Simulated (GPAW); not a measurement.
## A GW run on SrTe (Fm-3m) in GPAW, with inputs changed

A base run on SrTe (Fm-3m), then changed inputs.

Main program and level: GPAW 26.7.0; PBE and many-body steps on it, plane waves.

## 1. Starting point

The structure is cubic, space group Fm-3m (No. 225). The conventional cell has a = 6.712 Å, b = 6.712 Å, c = 6.712 Å, α = 90.00°, β = 90.00°, γ = 90.00°. Nearest to Sr lie 6 Te at 3.36 Å. Nearest to Te lie 6 Sr at 3.36 Å. Farther neighbours and most contacts between anions are not listed.

Coordinates:

```xyz
2
Lattice="0.0000 3.3558 3.3558 3.3558 0.0000 3.3558 3.3558 3.3558 0.0000" Properties=species:S:1:pos:R:3 pbc="T T T"
Sr    0.0000    0.0000    0.0000
Te    3.3558    3.3558    3.3558
```

The cell and positions are those that the Materials Project relaxed with its own functionals (PBE, PBE+U or r2SCAN), kept fixed. Spin-orbit coupling is left out unless a step names it.

## 2. Base

This step: GPAW 26.7.0; G0W0 on PBE, plane waves, PAW.

G0W0 replaces the xc potential by the self-energy, built once from these orbitals. Only a window of levels is corrected, while the sums run over the empty bands that the input names.

run.py

```python
import json
import numpy as np
from gpaw.mpi import world
from gpaw.response.g0w0 import G0W0

gw = G0W0('full.gpw',
    filename='gw',
    kpts=[0, 5],
    bands=(6, 10),
    ecut=48,
    nbands=57,
    integrate_gamma='WS',
    ppa=True)
gw.calculate()
res = {mode: {k: v for k, v in r.items() if k != 'sigma_eskwn'}
       for mode, r in gw.all_results.items()}

if world.rank == 0:
    with open('result.json', 'w') as f:
        json.dump(res, f, default=lambda x: x.tolist())
```

On the command line:

```
$ mpirun -n 4 gpaw python run.py
```

Numbers of over 12 decimals in the logs are rounded to 6 here.

What it wrote:

```text
Using integrator: PointIntegrator
FrequencyGridDescriptor(from 0.000+0.000j to 0.000+27.211j eV, 2 points)
Nonperiodic BCs:  [False False False]
Using integrator: PointIntegrator
FrequencyGridDescriptor(from 0.000+0.000j to 0.000+27.211j eV, 2 points)
Nonperiodic BCs:  [False False False]
  ___  _ _ _
 |   || | | |
 | | || | | |
 |__ ||_____|
 |___|

BZ k-points: Symmetries present (total): 48

  [... matrices ...]
64 k-points: 4 x 4 x 4 Monkhorst-Pack grid + [1/8,1/8,1/8]
8 k-points in the irreducible part of the Brillouin zone
       k-points in crystal coordinates                weights
   0:     0.00000000    0.00000000    0.00000000          1/64
   1:     0.25000000    0.25000000    0.00000000          6/64
   2:     0.25000000    0.25000000    0.25000000          8/64
   3:     0.50000000    0.25000000   -0.25000000          6/64
   4:     0.50000000    0.25000000    0.25000000         12/64
   5:     0.50000000    0.50000000    0.00000000          3/64
   6:     0.50000000    0.50000000    0.25000000         24/64
   7:     0.50000000    0.50000000    0.50000000          4/64

Distributing spins, k-points and bands (1 x 2 x 4) over 4 processes
Number of blocks: 1

Quasi particle states:
k-points (IBZ indices): [0, 5]
Band range: (6, 10)
  [... matrices ...]
Computational parameters:
Plane wave cut-off: 48 eV
Number of bands: 57
Coulomb cutoff: None
Broadening: 0.1 eV

fxc modes: GW
Kernel: RPA
Using Godby-Needs plasmon-pole approximation:
  Fitting energy: i*E0, E0 = 1.000 Hartree
Summing all q:

Calculating screened Coulomb potential
No Coulomb truncation
FrequencyGridDescriptor(from 0.000+0.000j to 0.000+27.211j eV, 2 points)
Removing empty qpoint cache files...

Calculating chi0 body with:
    Ground state adapter containing:
    Number of spins: 1
    Number of kpoints: 64
    Number of irreducible kpoints: 8
    Number of completely occupied states: 8
    Number of partially occupied states: 8
    Occupied states memory: 1.6875 M / cpu

    Linear response parametrization:
    q_c: [0.0, 0.0, 0.0]
    Number of frequency points: 2
    Planewave cutoff: 48.0
    Number of bands: 57
    Number of planewaves: 59
    Broadening (eta): 1e-06
    comm.size: 4
    kncomm.size: 4
    blockcomm.size: 1

    Memory estimate of potentially large arrays:
        chi0_wGG: 0.106232 M / cpu
Integrating chi0 body.

Symmetries of q_c:
    Direct symmetries (Uq -> q): 48
    Indirect symmetries (TUq -> q): 0
In total 48 allowed symmetries.

  [... matrices ...]
8 groups of equivalent kpoints. 87.5% reduction.

Integral kind: response function
Integrating chi0 head and wings.

Symmetries of q_c:
    Direct symmetries (Uq -> q): 48
    Indirect symmetries (TUq -> q): 0
In total 48 allowed symmetries.

  [... matrices ...]
8 groups of equivalent kpoints. 87.5% reduction.

Integral kind: response function wings

Calculating chi0 body with:
    Ground state adapter containing:
    Number of spins: 1
    Number of kpoints: 64
    Number of irreducible kpoints: 8
    Number of completely occupied states: 8
    Number of partially occupied states: 8
    Occupied states memory: 1.6875 M / cpu

    Linear response parametrization:
[... the further q-points ...]

Results:
f:      Occupation numbers
eps:     KS-eigenvalues [eV]
vxc:     KS vxc [eV]
exx:     Exact exchange [eV]
sigma:   Self-energies [eV]
dsigma:  Self-energy derivatives
Z:       Renormalization factors
qp:      QP-energies [eV]

k-point 0 (0): (0.000, 0.000, 0.000)                GW
band       f     eps     vxc     exx   sigma  dsigma       Z      qp
                                                                   GW
   6   1.000   3.992 -13.496 -15.575   1.602  -0.232   0.812   3.605
   7   1.000   3.992 -13.496 -15.575   1.602  -0.232   0.812   3.605
   8   0.000   6.762 -10.309  -6.374  -3.298  -0.212   0.825   7.289
   9   0.000   7.326  -9.984  -5.414  -3.588  -0.232   0.812   8.124

k-point 1 (5): (0.500, 0.500, 0.000)                GW
band       f     eps     vxc     exx   sigma  dsigma       Z      qp
                                                                   GW
   6   1.000   3.271 -12.821 -15.278   1.779  -0.233   0.811   2.721
   7   1.000   3.271 -12.821 -15.278   1.779  -0.233   0.811   2.721
   8   0.000   5.785  -8.644  -4.863  -3.212  -0.222   0.818   6.251
   9   0.000   7.832  -9.828  -5.675  -3.539  -0.218   0.821   8.336
```

Elapsed: 15 s, on 4 MPI ranks of Arm Neoverse V1, shared host; peak memory 1.1 GiB; 58 s of CPU time.

This step gave:

```
G0W0 gap on the points computed              : 2.646 eV
least direct G0W0 gap on the computed points : 3.530 eV
Z at the valence top                         : 0.8118
Z at the conduction bottom                   : 0.8184
starting gap on the mesh                     : 1.793 eV
k of the valence top                         : 0, 0, 0
k of the conduction bottom                   : 0.5, 0.5, 0
```

The gap on the mesh goes from 1.79 eV to 2.65 eV, a correction of +0.85 eV.

## 3. Unknown kernel

This step: G0W0 with a vertex from the B3LYP kernel on PBE, plane waves, PAW.

run.py, as its differences from that of step 2:

```diff
@@ -9,6 +9,7 @@
     bands=(6, 10),
-    ecut=48,
-    nbands=57,
+    ecut=64,
+    nbands=87,
     integrate_gamma='WS',
-    ppa=True)
+    ppa=True,
+    xc='B3LYP')
 gw.calculate()
```

On the command line:

```
$ mpirun -n 4 gpaw python run.py
```

What it wrote:

```text
Using integrator: PointIntegrator
FrequencyGridDescriptor(from 0.000+0.000j to 0.000+27.211j eV, 2 points)
Nonperiodic BCs:  [False False False]
Using integrator: PointIntegrator
FrequencyGridDescriptor(from 0.000+0.000j to 0.000+27.211j eV, 2 points)
Nonperiodic BCs:  [False False False]

--- the script ended with ---
AttributeError: 'XCFlags' object has no attribute 'xc'
```

Run time: 13 s. Hardware: 4 MPI ranks; peak memory 0.55 GiB.

The run stopped with an error after 13 s.

The program's words: AttributeError: 'XCFlags' object has no attribute 'xc'

The fault put into this input: unknown kernel.

## 4. The runs together

Times are wall times on 4 MPI ranks of Arm Neoverse V1, shared host, good to a factor of about two.

```tsv
run	mesh	bands	screening cutoff (eV)	DFT gap (eV)	gap on the mesh (eV)	direct (eV)	time
base	4×4×4	57	48	1.793	2.646	3.530	15 s
```

## 5. Summary of results

| Item | Value |
| --- | --- |
| base | 2.646 eV |
| known limits | not at the basis limit; no spin-orbit coupling |

In words: Bands and cutoff are finite, so the gap is not at the basis limit. The miss can reach some tenths of an eV and take either sign; the mesh is an error of its own. These stock PAW sets were not made for GW; the filled d or f shell of Te lies in the frozen core, which bears on start and correction. In the G0W0 run levels were corrected at 2 k points alone, so a gap called «on the mesh» is the least over those, and an edge elsewhere would be missed. The many-body steps are scalar-relativistic: spin-orbit coupling is not in them.

[Paths, hosts, dates, memory and timing lines, banners, echoed tables and standing remarks are left out of the program output.]

[Logs are printed without paths, hosts, clocks, repeated set-up lines and the standing remarks that a program may print on its own settings, such as how far it seeks lower states.]

[Runs of the session that timed out or met a known fault of the program may be left out.]

[Hosts, paths, dates, database ids (printed as entryN), source tags and the programs' standing remarks are cut or masked in the printed files.]
